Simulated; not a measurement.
# Angle-resolved view of bilayer Zr2HBr2, part 3 of 4

Wanted: the bands by layer, the work function or ionisation potential, and valence spectra of bilayer Zr2HBr2.

DFT, PBE, plane-wave PAW, default files, scalar-relativistic.

So far, work function, upper face (eV): step 3 (relaxation) 3.78.

### Step 4. Bands by layer (continued)

The planar mean, electrostatic potential oscillates, so the rows of the table below give means over windows of 2.33 Å about each position, cut where the curve ends. Its maxima inside the range that stand out by 2 % of the span (Å: eV): 8.7: -3.93, 11.1: -0.110, 13.3: -4.00, 15.7: 3.12, 18.2: -4.00, 20.4: -0.110, 22.7: -3.93. Its minima: 7.9: -12.8, 9.8: -15.6, 12.2: -15.5, 14.1: -12.9, 17.3: -12.9, 19.2: -15.5, 21.7: -15.6, 23.6: -12.8.

From the Fermi level. The planar mean, electrostatic potential by z; means over each step:

z (Å), planar mean, electrostatic potential (eV) and a bar from the least value:
```
     1.17        3.8 ##############################
     3.50        3.8 ##############################
     5.83        3.4 #############################
     8.16       -7.7 #####
    10.48       -7.4 ######
    12.82      -10.1 
    15.14       -2.2 #################
    17.48       -7.0 #######
    19.80       -7.7 #####
    22.13       -9.7 #
    24.46       -2.9 ################
    26.80        3.8 ##############################
    29.12        3.8 ##############################
```

Shapes are the site's partial DOS without matrix elements, which overweights lines from ligand s bands. Intensity against emission energy less the core level's binding energy, zero at the Fermi level; read off at these points; values in % of the unpolarised maximum:

```
emission energy less the core level's binding energy (eV)  Br K-beta valence  Br K-beta valence, E along x  Br K-beta valence, E along y  Br K-beta valence, E along z  Br L3-N1  Zr L-beta2
                                                    -29.0              0.690                         0.640                         0.644                         0.785     0.328       0.560
                                                    -28.0               1.02                         0.924                         0.935                          1.21     0.662        1.30
                                                    -27.0               1.13                          1.02                          1.05                          1.30     0.776        1.59
                                                    -26.0              0.868                         0.817                         0.836                         0.951     0.521       0.752
                                                    -25.0              0.742                         0.717                         0.726                         0.782     0.564       0.497
                                                    -24.0              0.730                         0.716                         0.722                         0.752     0.699       0.452
                                                    -23.0              0.770                         0.761                         0.766                         0.783     0.920       0.472
                                                    -22.0              0.841                         0.835                         0.840                         0.848      1.28       0.531
                                                    -21.0              0.939                         0.936                         0.941                         0.940      1.93       0.636
                                                    -20.0               1.07                          1.07                          1.08                          1.06      3.23       0.826
                                                    -19.0               1.25                          1.25                          1.26                          1.22      6.49        1.23
                                                    -18.0               1.51                          1.53                          1.55                          1.45      19.0        2.41
                                                    -17.0               1.86                          1.90                          1.94                          1.74      79.8        6.15
                                                    -16.0               2.13                          2.15                          2.19                          2.04      64.2        5.91
                                                    -15.0               2.40                          2.41                          2.43                          2.38      14.5        2.56
                                                    -14.0               2.89                          2.88                          2.89                          2.89      5.53        1.75
                                                    -13.0               3.63                          3.62                          3.61                          3.65      2.89        1.68
                                                    -12.0               4.74                          4.72                          4.72                          4.78      1.79        1.90
                                                    -11.0               6.49                          6.47                          6.46                          6.54      1.24        2.37
                                                    -10.0               9.46                          9.45                          9.43                          9.50     0.938        3.25
                                                     -9.0               15.1                          15.1                          15.1                          15.0     0.806        5.05
                                                     -8.0               27.1                          27.4                          27.3                          26.6     0.966        9.74
                                                     -7.0               51.7                          52.7                          52.2                          50.4      1.58        22.7
                                                     -6.0               82.7                          79.1                          77.7                          91.4      2.07        37.0
                                                     -5.0               99.9                          92.8                          89.7                           117      2.82        41.1
                                                     -4.6               98.0                          94.9                          92.5                           107      2.35        39.4
                                                     -4.5               96.6                          94.8                          92.8                           102      2.17        38.7
                                                     -4.0               85.3                          89.0                          89.9                          77.1      1.33        35.4
                                                     -3.0               51.9                          56.4                          60.0                          39.4     0.587        34.7
                                                     -2.0               29.0                          30.4                          32.3                          24.5     0.560        67.6
                                                     -1.0               18.6                          18.5                          19.7                          17.7     0.646        99.9
                                                      0.0               12.0                          11.8                          12.6                          11.6     0.453        63.9
                                                      1.0               7.72                          7.64                          8.10                          7.38     0.222        23.1
```

Sums over each group's atoms; left-over states aren't shared out by site. Site centres, by row:

```
       group  element  shell  occupied states  centre of occupied part (eV)  centre up to the window's top (eV)
     layer 1       Br     4s            3.672                        -16.15                                 -16
     layer 1       Br     4p            10.44                        -4.996                              -4.732
     layer 2       Zr     5s            1.205                        -7.263                              -6.565
     layer 2       Zr     4p            11.79                        -27.33                              -27.33
     layer 2       Zr     4d            6.307                        -3.135                              -1.364
     layer 3        H     1s            1.141                        -6.805                              -6.714
      middle       Br     4s            7.342                        -16.18                              -16.01
      middle       Br     4p            20.87                        -5.056                              -4.797
other layers        H     1s            3.425                        -6.802                              -6.709
other layers       Zr     5s            3.617                        -7.279                              -6.593
other layers       Zr     4p            35.36                        -27.33                              -27.33
other layers       Zr     4d            18.94                        -3.141                              -1.368
other layers       Br     4s            3.672                        -16.15                                 -16
other layers       Br     4p            10.44                        -4.996                              -4.732
```

Shapes are the site's partial DOS without matrix elements, which overweights lines from ligand s bands. Emission peaks, by row:

```
                        line  energy (eV)  height (%)
           Br K-beta valence        -4.95         100
Br K-beta valence, E along x         -4.6       94.89
Br K-beta valence, E along y        -4.45       92.92
Br K-beta valence, E along z         -5.1       117.8
                    Br L3-N1        -16.6         100
                  Zr L-beta2       -16.55       7.401
                  Zr L-beta2        -5.15       41.24
                  Zr L-beta2           -1         100
```

Broadened DOS, unweighted empty DOS against E, zero at the Fermi level:

```
E (eV)  broadened DOS, unweighted empty DOS (states/eV/cell)
-0.925                                                5.2e-5
-0.825                                                3.8e-4
-0.725                                               0.00229
-0.625                                                0.0112
-0.525                                                0.0445
-0.425                                                 0.145
-0.325                                                 0.392
-0.225                                                 0.879
-0.125                                                  1.66
-0.025                                                  2.69
 0.075                                                  3.80
 0.175                                                  4.84
 0.275                                                  5.74
 0.375                                                  6.56
 0.475                                                  7.41
 0.575                                                  8.32
 0.675                                                  9.26
 0.775                                                  10.1
 0.875                                                  10.9
 0.975                                                  11.4
 1.075                                                  11.8
 1.175                                                  12.0
 1.275                                                  12.2
 1.375                                                  12.4
```

Recipe: projected DOS times atomic cross section and asymmetry factor (unpolarised light, 60° from the beam), occupied states only, Fermi edge at 77 K, a Lorentzian width of 0.2 eV growing by 0 eV per eV of binding energy, and a resolution of 0.3 eV. Each atom is damped by exp[−depth/(λ cos θ)], θ = 30° from the normal, λ from the universal curve. Curves are cut 10 eV under the photon energy, above any shell that the free atom's threshold puts out of reach, or at the lower edge of the window: 11.2 eV at 21.2 eV, 29.8 eV at 150 eV, 29.8 eV at 1486.7 eV, 29.8 eV at 5950 eV and 29.8 eV at 8047.8 eV. A star in tables and legends marks shells that hold the states left over by the projection (0.7 % of the filled ones), a stand-in for orbitals that the files don't project on. Matrix elements of the solid and inelastic losses aren't modelled, nor non-dipole terms, which matter above 3 keV.

How the area divides among the shells (%):

```
shell  21.2 eV  150 eV  1486.7 eV  5950 eV  8047.8 eV
Br 4s      0.0    15.2       11.1     19.7       23.0
Br 4p     54.2    22.8       21.4     16.9       15.6
Zr 4p      0.0    41.8       59.3     60.2       58.5
Zr 4d     42.9    18.9        7.4      1.9        1.3
 H 1s      2.8     0.4        0.0      0.0        0.0
```

Regions along c: top from 20.5 to 27.6 Å, middle from 12.6 to 18.9 Å.

The largest force component on a free atom is 0.112 eV/Å. The relaxation held a dispersion term that this run leaves out, so the two needn't agree; the term doesn't enter the levels. At the Fermi level the DOS is 6.71 states/eV a cell, and on the broadened curves Zr 4d holds 88 % of the total there.

### Step 5. Density and potential on the grid

The density, the localisation function and the potential are written on the grid, to look at the bonding.

The input, input.yaml:

```yaml
crystal:
  lattice:
    - [3.533494, 0.0, 0.0]
    - [0.0, 5.976166901, 0.0]
    - [0.0, 0.0, 31.4867556837]
  atoms:
    - { symbol: Br, position: [0.0, 0.4319765893, 0.7505933122] }
    - { symbol: Br, position: [0.5, 0.9319462978, 0.7489074132] }
    - { symbol: Zr, position: [0.0, 0.7633700697, 0.6908024296] }
    - { symbol: Zr, position: [0.5, 0.265256076, 0.6899790958] }
    - { symbol: H, position: [0.5, 0.6128034689, 0.6709735879] }
    - { symbol: H, position: [0.0, 0.8958295546, 0.6293858558] }
    - { symbol: Zr, position: [0.0, 0.2438105384, 0.6104898862] }
    - { symbol: Zr, position: [0.5, 0.7451100922, 0.609555846] }
    - { symbol: Br, position: [0.0, 0.5767317148, 0.551606213] }
    - { symbol: Br, position: [0.5, 0.0769879076, 0.5501318725] }
    - { symbol: Br, position: [0.5, 0.7324566404, 0.4498681275] }
    - { symbol: Br, position: [0.0, 0.2327128332, 0.448393787] }
    - { symbol: Zr, position: [0.5, 0.0643344558, 0.390444154] }
    - { symbol: Zr, position: [0.0, 0.5656340096, 0.3895101138] }
    - { symbol: H, position: [0.0, 0.9136149934, 0.3706141442] }
    - { symbol: H, position: [0.5, 0.1966410791, 0.3290264121] }
    - { symbol: Zr, position: [0.5, 0.544188472, 0.3100209042] }
    - { symbol: Zr, position: [0.0, 0.0460744783, 0.3091975704] }
    - { symbol: Br, position: [0.5, 0.8774982502, 0.2510925868] }
    - { symbol: Br, position: [0.0, 0.3774679587, 0.2494066878] }
kpoints:
  mp_grid: { grid: [10, 6, 1] }
scf:
  occupations: { method: fermi_dirac, width: 0.05 }
  n_extra_bands: 16
hamiltonian:
  xc: pbe
  pseudopotentials: { kind: paw }
output:
  forces: true
  write_density: true
  write_potential: true
  elf: true
  volumetric_format: npy
```

On the command line:

```
dft run input.yaml --threads 8 --pin off --max-ram 20480MiB --backend cpu --events-out ev --progress --plain --runs-dir out
```

Numbers of over 12 decimals in the logs are rounded to 6 here.

Log:

```text
[...]
Crystal: 20 atoms, lattice volume = 664.898 Å³
Basis set: ecut = 420 eV, 12973 PW (Γ), exchange–correlation on 48×80×432 points (8 copies of the dense FFT grid, shifted against one another)
Bands: 94, of which v1, the nominal top of the filled ones, is band 78 counted from 1 (77 counted from 0)
Symmetry: 4 space group operations
[...]
k-points: 24 of 60
[...]
SCF iter   1: F=—  HF=-55818.297995 eV  |F-HF|=—  |Δ(HF+E_count)|=         —  Δρ=4.30e-3  dr2=3.13e-1  ethr=1.77e-3  ⟨swp⟩=8.0  Hψ=10455  notcnv=0  defer=15
[...]
SCF iter   8: F=-55818.278496 eV  HF=-55818.278496 eV  |F-HF|=6.16e-9  |Δ(HF+E_count)|=   6.51e-8  Δρ=8.89e-7  dr2=5.85e-9  ethr=6.41e-11  ⟨swp⟩=9.7  Hψ=15862  notcnv=0
SCF 1 converged in 8 iterations: F = -55818.278496 eV  dr2 = 5.85e-9
[...]
SCF converged after 8 iterations
Free energy (F): -55818.278496 eV
[...]
Internal energy: -55818.222778 eV  (E = F + TS)
E sigma→0 (E₀):  -55818.250637 eV
Entropy (-TS):   -0.055717 eV (-2.786 meV/atom)
Fermi energy:    4.676706 eV
[...]
--- Forces (eV/Å), atoms counted from 1 ---
  atom   1  Br     0.00000000     0.00051304     0.10635777
  atom   2  Br     0.00000000    -0.00378474     0.11224173
  atom   3  Zr     0.00000000    -0.02594568     0.10356502
  atom   4  Zr     0.00000000     0.00373995     0.07890569
  atom   5  H      0.00000000     0.00088406     0.00691101
  atom   6  H      0.00000000    -0.00100510    -0.00342127
  atom   7  Zr     0.00000000    -0.00389525    -0.01430981
  atom   8  Zr     0.00000000     0.02594532    -0.03953642
  atom   9  Br     0.00000000     0.00327230    -0.01067226
  atom  10  Br     0.00000000    -0.00084372     0.00074760
  atom  11  Br     0.00000000     0.00084372    -0.00074760
  atom  12  Br     0.00000000    -0.00327230     0.01067226
  atom  13  Zr     0.00000000    -0.02594532     0.03953642
  atom  14  Zr     0.00000000     0.00389525     0.01430981
  atom  15  H      0.00000000     0.00100510     0.00342127
  atom  16  H      0.00000000    -0.00088406    -0.00691101
  atom  17  Zr     0.00000000    -0.00373995    -0.07890569
  atom  18  Zr     0.00000000     0.02594568    -0.10356502
  atom  19  Br     0.00000000     0.00378474    -0.11224173
  atom  20  Br     0.00000000    -0.00051304    -0.10635777
  max |Σ_I F_I| component: 2.78e-17 eV/Å
--- Band table (eV; the first three rows and the last of 24) ---
  k-point 0: bands = [... 74 lower, 4.5305, 4.5672, 5.0091, 5.0296, 5.2526, 5.2781, 5.3738, 5.3969, ... 12 higher]
  k-point 1: bands = [... 74 lower, 4.5939, 4.6306, 4.9634, 4.9785, 5.2249, 5.2486, 5.3402, 5.3683, ... 12 higher]
  k-point 2: bands = [... 74 lower, 4.5418, 4.5759, 4.8743, 4.9074, 5.0045, 5.0139, 5.3793, 5.3947, ... 12 higher]
  k-point 23: bands = [... 74 lower, 3.5338, 3.5586, 4.0886, 4.0890, 4.1003, 4.1018, 6.7966, 6.8086, ... 12 higher]
```

Wall time 6.9 s (8 threads of AMD EPYC 9B45 (Zen 5), shared host); peak memory 3.6 GiB; 52 s of CPU time.

ELF in the cb plane at fractional x = 0.000, with atoms of Br and Zr and H within 0.2 Å of it. It is the smooth field of the valence electrons, not physical close to the nuclei.

Ten even steps from '0' (0.00 × 1e-1) to '9' (9.94 × 1e-1), each cell a mean:
```
00000000000000000000002677515999621100000000
00000000000000000000000254216999721000000000
00000000000000000000000122224786410000000001
00000000000000000000001345542222210000000025
00000000000000000000001367762136631000000048
00000000000000000112111247762377773000000168
00000000000000013566652235763572375100000279
00000000000000246888885224762475574111000168
00000000000001368863477324662257741356520048
00000000000001468830067423563113214788862014
00000000000001368851277422454311137866886101
00000000000001257887785211235542257500687200
00000000000000135778862245213543257500687200
00000000000000001244422677623542147755886100
00000000000000000001115734742553125788873000
00000000000000000000015734743786312455431000
```
Columns run along c (16.0 Å, from fractional 0.03 to 0.53 of the cell), rows up along b (6.0 Å). Atoms in or near the plane, at fractional coordinates: Br at (0.45, 0.23), Zr at (0.39, 0.57), H at (0.37, 0.91), Zr at (0.31, 0.05), Br at (0.25, 0.38).

Electrostatic potential energy in the cb plane at fractional x = 0.000, with atoms of Br and Zr and H within 0.2 Å of it. With pseudopotentials it is smooth inside the atoms' cores, unlike the true potential.

Values in eV, 9 rows by 16 columns, each cell a mean:
```
  8   8   8   8   8   7   3 -26 -16 -17   0   7   7   8   8   8
  8   8   8   8   8   8   6   3   5   1   2   6   7   8   7   6
  8   8   8   8   8   8   7   7   8  -2 -22   0   7   8   3 -25
  8   8   8   8   8   5   5   6   7 -20 -65 -10   7   8 -10 -68
  8   8   8   8   7 -24 -23   5   7 -12 -50  -6   6   8  -2 -46
  8   8   8   8   6 -50 -48   5   8   4  -5  -5 -16   6   7   2
  8   8   8   8   7 -19 -19   0   3   7   5 -29 -63   1   8   6
  8   8   8   8   8   6   1 -32 -21   6   5 -18 -46   3   8   6
  8   8   8   8   8   8   0 -57 -41   3   5   4   1   7   8   7
```
Columns run along c (16.0 Å, from fractional 0.07 to 0.57 of the cell; values clipped at the 3rd and 97th percentile), rows up along b (6.0 Å). Atoms in or near the plane, at fractional coordinates: Br at (0.55, 0.58), Br at (0.45, 0.23), Zr at (0.39, 0.57), H at (0.37, 0.91), Zr at (0.31, 0.05), Br at (0.25, 0.38).

Valence density in the cb plane at fractional x = 0.000, with atoms of Br and Zr and H within 0.2 Å of it. It is the smooth field of the valence electrons, not physical close to the nuclei.

Ten even steps from '0' (0.0 e/Å³) to '9' (3.9 e/Å³), each cell a mean:
```
41013100000000000000000000110000000000000000
10013100000000000000000001331013420000000000
00001000000000000000000000110148972000000000
00000000000000000000100000000169893000000000
00001331000000000012221000000149972000000000
00014895100000000122221000000014531000000000
00027988300000000121022000000000100112100000
00016997200000000122221000000000001222210000
00002553100000000012221000000000001210221000
00000110011110000000110122100000001221220000
00000000122221000000001378620000000122210000
00000000121122000000001698930000000011100000
10000000121122000000001599830000000000000000
41000000122221000000000256410000000000000000
82000000011110000000000011100000000000000000
82001000000000000000000000000000000000000000
```
Columns run along c (16.0 Å, from fractional 0.33 to 0.83 of the cell), rows up along b (6.0 Å). Atoms in or near the plane, at fractional coordinates: Br at (0.75, 0.43), Zr at (0.69, 0.76), H at (0.63, 0.90), Zr at (0.61, 0.24), Br at (0.55, 0.58), Br at (0.45, 0.23), Zr at (0.39, 0.57), H at (0.37, 0.91).

(Continued in part 4 of 4.)

[Logs are printed without paths, hosts, clocks, repeated set-up lines and the standing remarks that a program may print on its own settings, such as how far it seeks lower states.]

[Hosts, paths, dates, database ids (printed as entryN), source tags and the programs' standing remarks are cut or masked in the printed files.]

[Maps of the electrostatic potential energy from the program leave out the sawtooth potential of an applied field or a dipole correction, so their vacuum need not be flat; work functions include it.]
